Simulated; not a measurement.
# MgVBrClO (model structure) sheet: optical absorption

Aim: how much light one layer of MgVBrClO (model structure) absorbs, and at which energies. The structure is a model built here, which may or may not match a known phase.

Main program and level: unnamed code; DFT, PBE+U, plane-wave PAW, default files, scalar-relativistic, independent-particle optical response without local fields.

## Step 1: The starting structure

The cell holds 5 atoms: 1 Br, 1 V, 1 Cl, 1 Mg and 1 O. Its edges and angles: a = 4.442 Å, b = 4.036 Å, c = 30.566 Å, α = 90.0°, β = 90.0°, γ = 90.0°. The Cl of the upper face replaced by Br in a single layer of MgVCl2O. Vacuum lies along c. The height across the vacuum is the one that the program set for its solve, not the one typed.

Structure file:

```cif
data_structure
_symmetry_space_group_name_H-M 'P 1'
_symmetry_Int_Tables_number 1
_cell_length_a 4.4421
_cell_length_b 4.0358
_cell_length_c 30.5659
_cell_angle_alpha 90.000
_cell_angle_beta 90.000
_cell_angle_gamma 90.000
_cell_volume 547.98
loop_
_atom_site_label
_atom_site_type_symbol
_atom_site_fract_x
_atom_site_fract_y
_atom_site_fract_z
_atom_site_occupancy
Br1 Br 0.49498 0.50000 0.37086 1
V2 V 0.50042 0.00000 0.31655 1
Cl3 Cl 0.49993 0.50000 0.26018 1
Mg4 Mg 0.00203 0.50000 0.31212 1
O5 O 0.00000 0.00000 0.31430 1
```

## Step 2: Relaxation

Spectra hang on bond lengths, so the cell is first brought to its minimum.

This step: DFT, PBE+U, plane-wave PAW, default files, scalar-relativistic, relaxation.

input.yaml

```yaml
crystal:
  lattice:
    - [4.44214584, 0.0, 0.0]
    - [0.0, 4.03583829, 0.0]
    - [0.0, 0.0, 19.28850829]
  atoms:
    - { symbol: Br, position: [0.49498188, 0.5, 0.5876938] }
    - { symbol: V, position: [0.50041859, 0.0, 0.50162288], spin: 2.0 }
    - { symbol: Cl, position: [0.49992749, 0.5, 0.4123062] }
    - { symbol: Mg, position: [0.00203253, 0.5, 0.49460042] }
    - { symbol: O, position: [0.0, 0.0, 0.49805969] }
  periodic: [true, true, false]
magnetization:
  spin_polarized: true
kpoints:
  mp_grid: { grid: [6, 7, 1] }
scf:
  occupations: { method: fermi_dirac, width: 0.05 }
hamiltonian:
  xc: pbe
  pseudopotentials: { kind: paw }
  hubbard: [{ species: V, l: d, u_eff: 3.25 }]
output:
  forces: true
  stress: true
relax:
  f_tol: 0.02
  max_steps: 50
  cell: {}
```

Started as:

```
$ dft run input.yaml --threads 4 --pin off --max-ram 8192MiB --backend cpu --events-out ev --progress --plain --runs-dir out
```

Numbers of over 12 decimals in the logs are rounded to 6 here.

What it wrote:

```text
Warning: crystal.periodic: the lattice vector that does not repeat stood 0.000° off the slab's normal, 19.289 Å along it as the deck builds it. The run solves the slab on a vector along the normal, 30.566 Å long, with every atom where it was (on the deck's vector they left 15.91 Å outside them, and the widest stretch free of ions among them is 1.66 Å). A fractional position that the run reports is one of the run's ce [...]
crystal.periodic: the lattice vector that does not repeat stood 0.000° off the slab's normal, 19.289 Å along it as the deck builds it. The run solves the slab on a vector along the normal, 30.566 Å long, with every atom where it was (on the deck's vector they left 15.91 Å outside them, and the widest stretch free of ions among them is 1.66 Å). A fractional position that the run reports is one of the run's cell, which [...]
Br: projections on atomic orbitals take those of the free atom [Ar 3d10] 4s2 4p5, of charge +0.00 (hamiltonian.pseudopotentials.projection_atoms); the dataset's partial waves leave at most 2.8e-6 of an orbital's norm unspanned inside its sphere
V: projections on atomic orbitals take those of the free atom [Ne] 3s2 3p6 3d3 4s2, of charge +0.00 (hamiltonian.pseudopotentials.projection_atoms); the dataset's partial waves leave at most 5.8e-7 of an orbital's norm unspanned inside its sphere
Cl: projections on atomic orbitals take those of the free atom [Ne] 3s2 3p5, of charge +0.00 (hamiltonian.pseudopotentials.projection_atoms); the dataset's partial waves leave at most 2.1e-7 of an orbital's norm unspanned inside its sphere
Mg: projections on atomic orbitals take those of the free atom [He] 2s2 2p6 3s2, of charge +0.00 (hamiltonian.pseudopotentials.projection_atoms); the dataset's partial waves leave at most 2.0e-8 of an orbital's norm unspanned inside its sphere
O: projections on atomic orbitals take those of the free atom [He] 2s2 2p4, of charge +0.00 (hamiltonian.pseudopotentials.projection_atoms); the dataset's partial waves leave at most 1.9e-8 of an orbital's norm unspanned inside its sphere
Engine: dft, aarch64-unknown-linux-gnu
Pseudopotentials: kind: paw
Pseudopotential: Br, paw, valence charge 7, recommended cutoff 420 eV (normal), Br.paw
Pseudopotential: V, paw, valence charge 13, recommended cutoff 420 eV (normal), V.paw
Pseudopotential: Cl, paw, valence charge 7, recommended cutoff 420 eV (normal), Cl.paw
Pseudopotential: Mg, paw, valence charge 10, recommended cutoff 420 eV (normal), Mg.paw
Pseudopotential: O, paw, valence charge 6, recommended cutoff 420 eV (normal), O.paw
Functional definition: PBE
  parameter kappa = 0.804
  parameter beta = 0.066725
  exchange = pbe_x(kappa = kappa, mu = beta*pi^2/3)
  correlation = pbe_c(beta = beta)
Crystal: 5 atoms, lattice volume = 547.979 Å³
Basis set: ecut = 420 eV, 10697 PW (Γ), exchange–correlation on 60×54×432 points (8 copies of the dense FFT grid, shifted against one another)
Bands: 28, of which v1, the nominal top of the filled ones, is band 22 counted from 1 (21 counted from 0)
Symmetry: 2 space group operations
Space group: Pm (ITA 6), of the structure as read, at distance tolerance 8.2e-5 Å
Magnetic group: BNS 6.18 (UNI 25), of the structure as read, at distance tolerance 8.2e-5 Å
k-points: 16 of 42 (time reversal used)
Non-local potential: Br, projectors of the file, l = 0: 2, l = 1: 2, l = 2: 2
Non-local potential: V, projectors of the file, l = 0: 3, l = 1: 2, l = 2: 3, l = 3: 1
Non-local potential: Cl, projectors of the file, l = 0: 2, l = 1: 2, l = 2: 2
Non-local potential: Mg, projectors of the file, l = 0: 3, l = 1: 2, l = 2: 1
Non-local potential: O, projectors of the file, l = 0: 2, l = 1: 2, l = 2: 1
PAW form: soft (Blöchl's): semilocal exchange-correlation on the pseudo side does not see the compensation charge
PAW one-centre angular grid: Br, 110 points (default); XC on 64 Gauss nodes
PAW one-centre angular grid: V, 590 points (default); XC on 64 Gauss nodes
PAW one-centre angular grid: Cl, 110 points (default); XC on 64 Gauss nodes
PAW one-centre angular grid: Mg, 110 points (default); XC on 64 Gauss nodes
PAW one-centre angular grid: O, 110 points (default); XC on 64 Gauss nodes
Initial density: superposition of atomic densities (neutral atoms: chi_scale 0, normalization atom)
Starting moments: Σ|m| = 2 μB on 1 of 5 sites
Initial wavefunctions: pseudopotential atomic-orbital guess
Functional: x = pbe(κ = 0.804, μ = 0.219515), c = pbe(β = 0.066725)
SCF iter   1: F=—  HF=-9270.662606 eV  |F-HF|=—  |Δ(HF+E_count)|=         —  Δρ=2.56e-2 (↑2.56e-2 ↓2.09e-2)  dr2=1.00e1  dr2_m=9.44e-1  M=3.000 μB ∫|m|=3.223 μB  β_m=1.00  ethr=3.10e-3  ⟨swp⟩=17.8  Hψ=6884  notcnv=0
preconditioner: auto → none  [metal: Δε(μ)=0.063 eV  Ē_g=9.511 eV  σ=0.050 eV  W_gap=0.30  n_scr=56 (ndim 8)  ℏωp=7.9 eV  f_vac=0.781  D(μ)=1.05/eV (n_scr^D=4)  sad-step TF]
SCF iter   2: F=—  HF=-9269.627796 eV  |F-HF|=—  |Δ(HF+E_count)|=    1.03e0  Δρ=9.20e-3 (↑9.20e-3 ↓7.70e-3)  dr2=2.52e0  dr2_m=1.37e-2  M=3.000 μB ∫|m|=3.279 μB  β_m=1.00  ethr=3.10e-3  ⟨swp⟩=3.2  Hψ=2064  notcnv=0  defer=35
preconditioner: auto → Resta (q_TF=auto, 1.785 Å⁻¹)  ε∞=1.7  [insulator: Δε(μ)=0.979 eV  Ē_g=9.484 eV  σ=0.050 eV  W_gap=1.00  n_scr=56 (ndim 8)  ℏωp=7.9 eV  f_vac=0.778  D(μ)=0.00/eV (n_scr^D=0)  ε∞_Penn≈1.7  vacuum switching on, ρ_ref=6.5e-3 e/Å³]
spin=Collinear: Resta preconditioning applied to the charge; magnetization (m = ρ↑ − ρ↓) channel mixes plain (no charge-response kernel on spin).
SCF iter   3: F=—  HF=-9269.546461 eV  |F-HF|=—  |Δ(HF+E_count)|=   8.13e-2  Δρ=5.68e-3 (↑5.68e-3 ↓5.27e-3)  dr2=4.29e-1  dr2_m=4.00e-3  M=3.000 μB ∫|m|=3.232 μB  β_m=0.30  ethr=3.10e-3  ⟨swp⟩=3.4  Hψ=1959  notcnv=0  defer=30
SCF iter   4: F=—  HF=-9269.699952 eV  |F-HF|=—  |Δ(HF+E_count)|=   1.53e-1  Δρ=2.19e-3 (↑2.19e-3 ↓1.49e-3)  dr2=7.37e-2  dr2_m=2.76e-3  M=3.000 μB ∫|m|=3.206 μB  β_m=0.30  ethr=9.97e-4  ⟨swp⟩=3.7  Hψ=1818  notcnv=0  defer=28
SCF iter   5: F=—  HF=-9269.830293 eV  |F-HF|=—  |Δ(HF+E_count)|=   1.30e-1  Δρ=1.07e-3 (↑7.57e-4 ↓1.07e-3)  dr2=1.34e-2  dr2_m=1.33e-3  M=3.000 μB ∫|m|=3.194 μB  β_m=1.00  ethr=1.71e-4  ⟨swp⟩=3.8  Hψ=2108  notcnv=0  defer=28
SCF iter   6: F=—  HF=-9269.901236 eV  |F-HF|=—  |Δ(HF+E_count)|=   7.09e-2  Δρ=5.64e-4 (↑5.64e-4 ↓3.61e-4)  dr2=3.23e-3  dr2_m=1.19e-4  M=3.000 μB ∫|m|=3.177 μB  β_m=0.30  ethr=3.12e-5  ⟨swp⟩=2.6  Hψ=1829  notcnv=0  defer=27
[...]
--- Relaxed structure (4 steps of the walk, 4 accepted, 1 SCFs on fresh bases) ---
  F+E_penalty+E_count = -9270.09606677 eV   max|allowed force component| = 1.935e-2 eV/Å   (the final SCF, on the basis selected at the relaxed cell)
  cell:  # Å, volume = 521.2488 Å³
    - [4.320830, 0.0, 0]
    - [0.0, 3.946756, 0.0]
    - [0, 0.0, 30.565930]
  atoms:
    - { symbol: Br, position: [0.499314, 0.500000, 0.374396] }
    - { symbol: V, position: [0.499516, 0.0, 0.315422] }
    - { symbol: Cl, position: [0.499505, 0.500000, 0.260877] }
    - { symbol: Mg, position: [-0.0004414, 0.500000, 0.311212] }
    - { symbol: O, position: [-0.000532724, 0.0, 0.312101] }
--- Search for a lower minimum behind the relaxation: the rows below count on from the relaxation's ---
SCF iter   1: F=—  HF=-9270.729557 eV  |F-HF|=—  |Δ(HF+E_count)|=         —  Δρ=2.53e-2 (↑2.53e-2 ↓2.06e-2)  dr2=1.01e1  dr2_m=7.06e-1  M=3.000 μB ∫|m|=3.208 μB  β_m=1.00  ethr=3.10e-3  ⟨swp⟩=17.5  Hψ=7044  notcnv=0
preconditioner: auto → Resta (q_TF=auto, 1.800 Å⁻¹)  ε∞=1.7  [insulator: Δε(μ)=0.115 eV  Ē_g=9.665 eV  σ=0.050 eV  W_gap=0.51  n_scr=56 (ndim 8)  ℏωp=8.1 eV  f_vac=0.777  D(μ)=0.69/eV (n_scr^D=4)  ε∞_Penn≈1.7  vacuum switching on, ρ_ref=6.8e-3 e/Å³]
spin=Collinear: Resta preconditioning applied to the charge; magnetization (m = ρ↑ − ρ↓) channel mixes plain (no charge-response kernel on spin).
SCF iter   2: F=—  HF=-9269.223304 eV  |F-HF|=—  |Δ(HF+E_count)|=    1.51e0  Δρ=7.85e-3 (↑7.85e-3 ↓6.36e-3)  dr2=9.92e-1  dr2_m=1.28e-2  M=3.000 μB ∫|m|=3.239 μB  β_m=1.00  ethr=3.10e-3  ⟨swp⟩=4.4  Hψ=2330  notcnv=0  defer=31
SCF iter   3: F=—  HF=-9269.584641 eV  |F-HF|=—  |Δ(HF+E_count)|=   3.61e-1  Δρ=5.33e-3 (↑5.33e-3 ↓4.80e-3)  dr2=2.92e-1  dr2_m=2.67e-3  M=3.000 μB ∫|m|=3.213 μB  β_m=1.00  ethr=2.31e-3  ⟨swp⟩=2.9  Hψ=1663  notcnv=0  defer=29
SCF iter   4: F=—  HF=-9269.806001 eV  |F-HF|=—  |Δ(HF+E_count)|=   2.21e-1  Δρ=1.21e-3 (↑1.21e-3 ↓8.90e-4)  dr2=1.84e-2  dr2_m=4.29e-4  M=3.000 μB ∫|m|=3.196 μB  β_m=0.30  ethr=6.79e-4  ⟨swp⟩=3.8  Hψ=1904  notcnv=0  defer=29
SCF iter   5: F=—  HF=-9269.946991 eV  |F-HF|=—  |Δ(HF+E_count)|=   1.41e-1  Δρ=5.97e-4 (↑5.97e-4 ↓5.52e-4)  dr2=3.55e-3  dr2_m=2.91e-4  M=3.000 μB ∫|m|=3.183 μB  β_m=1.00  ethr=4.27e-5  ⟨swp⟩=3.1  Hψ=1919  notcnv=0  defer=29
SCF iter   6: F=—  HF=-9270.019427 eV  |F-HF|=—  |Δ(HF+E_count)|=   7.24e-2  Δρ=3.45e-4 (↑3.45e-4 ↓2.12e-4)  dr2=7.14e-4  dr2_m=5.58e-5  M=3.000 μB ∫|m|=3.169 μB  β_m=0.30  ethr=8.25e-6  ⟨swp⟩=3.1  Hψ=1920  notcnv=0  defer=26
SCF iter   7: F=—  HF=-9270.056793 eV  |F-HF|=—  |Δ(HF+E_count)|=   3.74e-2  Δρ=2.57e-4 (↑2.57e-4 ↓1.15e-4)  dr2=2.60e-4  dr2_m=8.00e-5  M=3.000 μB ∫|m|=3.162 μB  β_m=0.30  ethr=1.66e-6  ⟨swp⟩=2.8  Hψ=1672  notcnv=0  defer=26
Mixer restart at iter 7: flushing history
spin-set hold released at iteration 7 (site moments contracting): the magnetisation degrees of freedom join the quasi-Newton model from the next iteration; the mixer history was flushed
SCF iter   8: F=—  HF=-9270.075863 eV  |F-HF|=—  |Δ(HF+E_count)|=   1.91e-2  Δρ=2.42e-4 (↑2.42e-4 ↓9.23e-5)  dr2=1.92e-4  dr2_m=8.49e-5  M=3.000 μB ∫|m|=3.156 μB  β_m=0.65  ethr=6.05e-7  ⟨swp⟩=2.5  Hψ=1641  notcnv=0  defer=26
SCF iter   9: F=—  HF=-9270.096017 eV  |F-HF|=—  |Δ(HF+E_count)|=   2.02e-2  Δρ=1.05e-4 (↑8.43e-5 ↓1.05e-4)  dr2=4.93e-5  dr2_m=2.76e-5  M=3.000 μB ∫|m|=3.139 μB  β_m=0.75  ethr=4.48e-7  ⟨swp⟩=3.3  Hψ=1956  notcnv=0  defer=26
SCF iter  10: F=—  HF=-9270.096077 eV  |F-HF|=—  |Δ(HF+E_count)|=   5.99e-5  Δρ=1.08e-4 (↑1.08e-4 ↓3.81e-5)  dr2=9.83e-5  dr2_m=9.63e-6  M=3.000 μB ∫|m|=3.136 μB  β_m=0.67  ethr=1.15e-7  ⟨swp⟩=3.0  Hψ=2011  notcnv=0  defer=27
SCF iter  11: F=—  HF=-9270.096064 eV  |F-HF|=—  |Δ(HF+E_count)|=   1.26e-5  Δρ=3.13e-5 (↑1.66e-5 ↓3.13e-5)  dr2=3.70e-6  dr2_m=2.00e-6  M=3.000 μB ∫|m|=3.135 μB  β_m=0.75  ethr=1.15e-7  ⟨swp⟩=2.4  Hψ=1464  notcnv=0  defer=27
SCF iter  12: F=—  HF=-9270.096067 eV  |F-HF|=—  |Δ(HF+E_count)|=   2.92e-6  Δρ=1.27e-5 (↑1.27e-5 ↓7.46e-6)  dr2=2.69e-6  dr2_m=1.04e-7  M=3.000 μB ∫|m|=3.134 μB  β_m=0.61  ethr=8.60e-9  ⟨swp⟩=3.0  Hψ=1688  notcnv=0  defer=27
iter 13 did not close the SCF: its close was put off for a magnetic moment that had not settled (scf_convergence_deferred on its scf_iter line)
SCF iter  13: F=-9270.096067 eV  HF=-9270.096067 eV  |F-HF|=4.16e-8  |Δ(HF+E_count)|=   5.22e-7  Δρ=3.51e-6 (↑3.51e-6 ↓3.29e-6)  dr2=2.49e-8  dr2_m=4.53e-8  M=3.000 μB ∫|m|=3.134 μB  β_m=0.79  ethr=2.33e-10  ⟨swp⟩=2.8  Hψ=3133  notcnv=0
SCF iter  14: F=-9270.096067 eV  HF=-9270.096067 eV  |F-HF|=1.84e-9  |Δ(HF+E_count)|=   7.49e-8  Δρ=1.22e-6 (↑1.22e-6 ↓4.98e-7)  dr2=1.14e-8  dr2_m=2.05e-9  M=3.000 μB ∫|m|=3.134 μB  ethr=5.79e-11  ⟨swp⟩=1.9  Hψ=2950  notcnv=0
SCF 1 converged in 14 iterations: F = -9270.096067 eV  dr2 = 1.14e-8
a single-point calculation of the run's input, under the relaxation's own `scf.mixing.negative_modes` where the relaxation goes by `scf.lower_state_search: light` itself or types `scf.max_iter`, was made at the relaxed geometry, from the atoms, in 14 SCF iterations in all. It converged +0.0 meV from the relaxation's final energy, with moments (-0.01, 2.25, 0.00, 0.00, 0.03 Bohr magnetons, atom by atom), which does not count as lower, and the relaxation's result stands. No further magnetic order was relaxed to its end, and one can end lower (see `relax.adjacent_minimum`).
SCF converged after 10 iterations
Magnetization: 3.0000 μB (23.0000 up, 20.0000 down)
Absolute magnetization: 3.1339 μB (∫|ρ↑−ρ↓|, with the PAW one-centre terms)
Spin contamination: 0.0109 ħ² per cell (⟨S²⟩ above its minimum at these occupations)
Per-site moments (μB) at R_I (Å): [(-0.011001, 1.102509), (2.249236, 0.892067), (-0.00238256, 1.065645), (0.0021565, 0.814096), (0.031483, 0.814096)]
Free energy (F): -9270.096067 eV
Harris-Foulkes:  -9270.096067 eV  (|F-HF|=3.46e-11)
Internal energy: -9270.096067 eV  (E = F + TS)
E sigma→0 (E₀):  -9270.096067 eV
Fermi energy:    -3.838589 eV
--- Per-component energies (eV) ---
  E_band       = -1140.755826
  E_kinetic    = 880.510275
  E_local      = -66506.272695  (includes V_loc(G=0)·N_el)
  E_nonlocal   = 203.126750
  E_hartree    = 32541.077377
  E_xc         = -603.708324
  E_vxc        = -520.823439  (∫ρ·V_xc dr)
  E_hubbard    = 1.005015  (on-site DFT+U / exact-exchange correction)
  E_vhub       = -3.896227  (the Hubbard potential's part of the band-sum identity)
  E_paw        = -4473.395260  (= ΣΔE_a)
  E_vpaw       = -275.558381  (= ΣTr[D̂ρ^β])
  E_aug_tail   = 0.002832  (compensation charges beyond the density's cutoff)
  E_ewald      = 28687.557963
  E_smearing   = -0.000000  (= −TS)
  E_closure    = -0.000000  (closes the sum)
  Σ components = -9270.096067   (vs F -9270.096067, Δ=0.00e0)
--- Forces (eV/Å), atoms counted from 1 ---
  atom   1  Br     0.00098499     0.00000000    -0.01418241
  atom   2  V     -0.00125050     0.00000000    -0.01529484
  atom   3  Cl     0.00019533     0.00000000     0.01935302
  atom   4  Mg    -0.00106724     0.00000000    -0.00385540
  atom   5  O      0.00114276     0.00000000     0.01397840
  max |Σ_I F_I| component: 5.34e-6 eV/Å
--- 2D stress c σ (N/m, compression-positive) ---
        0.002278       0.000000      -0.000000
        0.000000      -0.002335      -0.000000
       -0.000000      -0.000000       0.000000
  P = ½ c Tr σ = -0.0000 N/m
--- Relaxed structure (4 steps of the walk, 4 accepted, 1 SCFs on fresh bases) ---
  F+E_penalty+E_count = -9270.09606677 eV   max|allowed force component| = 1.935e-2 eV/Å   (the final SCF, on the basis selected at the relaxed cell)
  cell:  # Å, volume = 521.2488 Å³
    - [4.320830, 0.0, 0]
    - [0.0, 3.946756, 0.0]
    - [0, 0.0, 30.565930]
  atoms:
    - { symbol: Br, position: [0.499314, 0.500000, 0.374396] }
    - { symbol: V, position: [0.499516, 0.0, 0.315422] }
    - { symbol: Cl, position: [0.499505, 0.500000, 0.260877] }
    - { symbol: Mg, position: [-0.0004414, 0.500000, 0.311212] }
    - { symbol: O, position: [-0.000532724, 0.0, 0.312101] }
```

The job ended after 84 s (4 threads of Arm Neoverse V2, shared host; peak memory 1.3 GiB; 5.3 min of CPU time).

With the open boundary the program solves in a cell lengthened to 30.6 Å along the normal; volumes below are of that cell.

The steps of the relaxation:

```csv
step,energy less that of the first step (eV),largest force component (eV/Å),volume (Å³)
1,0.0000,0.7437,547.98
2,-0.0918,0.3764,533.71
3,-0.1171,0.1077,526.15
4,-0.1209,0.0197,521.25
5*,-0.1178,0.0194,521.25
5*,-0.1178,0.0194,521.25
```

Relaxation steps marked * repeat the geometry before them on a plane-wave basis chosen anew for their cell, so energy and pressure can jump there.

The run keeps the 2 symmetry operations that it works with, so distortions that break them were not tested.

```csv
cell as run,before,after,change
a (Å),4.442,4.321,-2.7 %
b (Å),4.036,3.947,-2.2 %
```

The atoms that moved most (Å, along periodic axes as changes of fractional coordinates times the final cell, across vacuum about the mean position):

```csv
atom,dx,dy,dz,length
Br1,0.019,0.000,0.108,0.110
O5,-0.002,0.000,-0.067,0.067
V2,-0.004,0.000,-0.034,0.035
Mg4,-0.011,0.000,-0.028,0.030
Cl3,-0.002,0.000,0.021,0.021
```

The relaxed structure:

```xyz
5
Lattice="4.3208 0.0000 0.0000 0.0000 3.9468 0.0000 0.0000 0.0000 30.5659" Properties=species:S:1:pos:R:3
Br    2.1574    1.9734   11.4438
V     2.1583    0.0000    9.6412
Cl    2.1583    1.9734    7.9739
Mg   -0.0019    1.9734    9.5125
O    -0.0023    0.0000    9.5397
```

The relaxation ends with a largest force component of 0.019 eV/Å.

(Part 1 of 2 ends here.)

[Logs are printed without paths, hosts, clocks, repeated set-up lines and the standing remarks that a program may print on its own settings, such as how far it seeks lower states.]

[Hosts, paths, dates, database ids (printed as entryN), source tags and the programs' standing remarks are cut or masked in the printed files.]
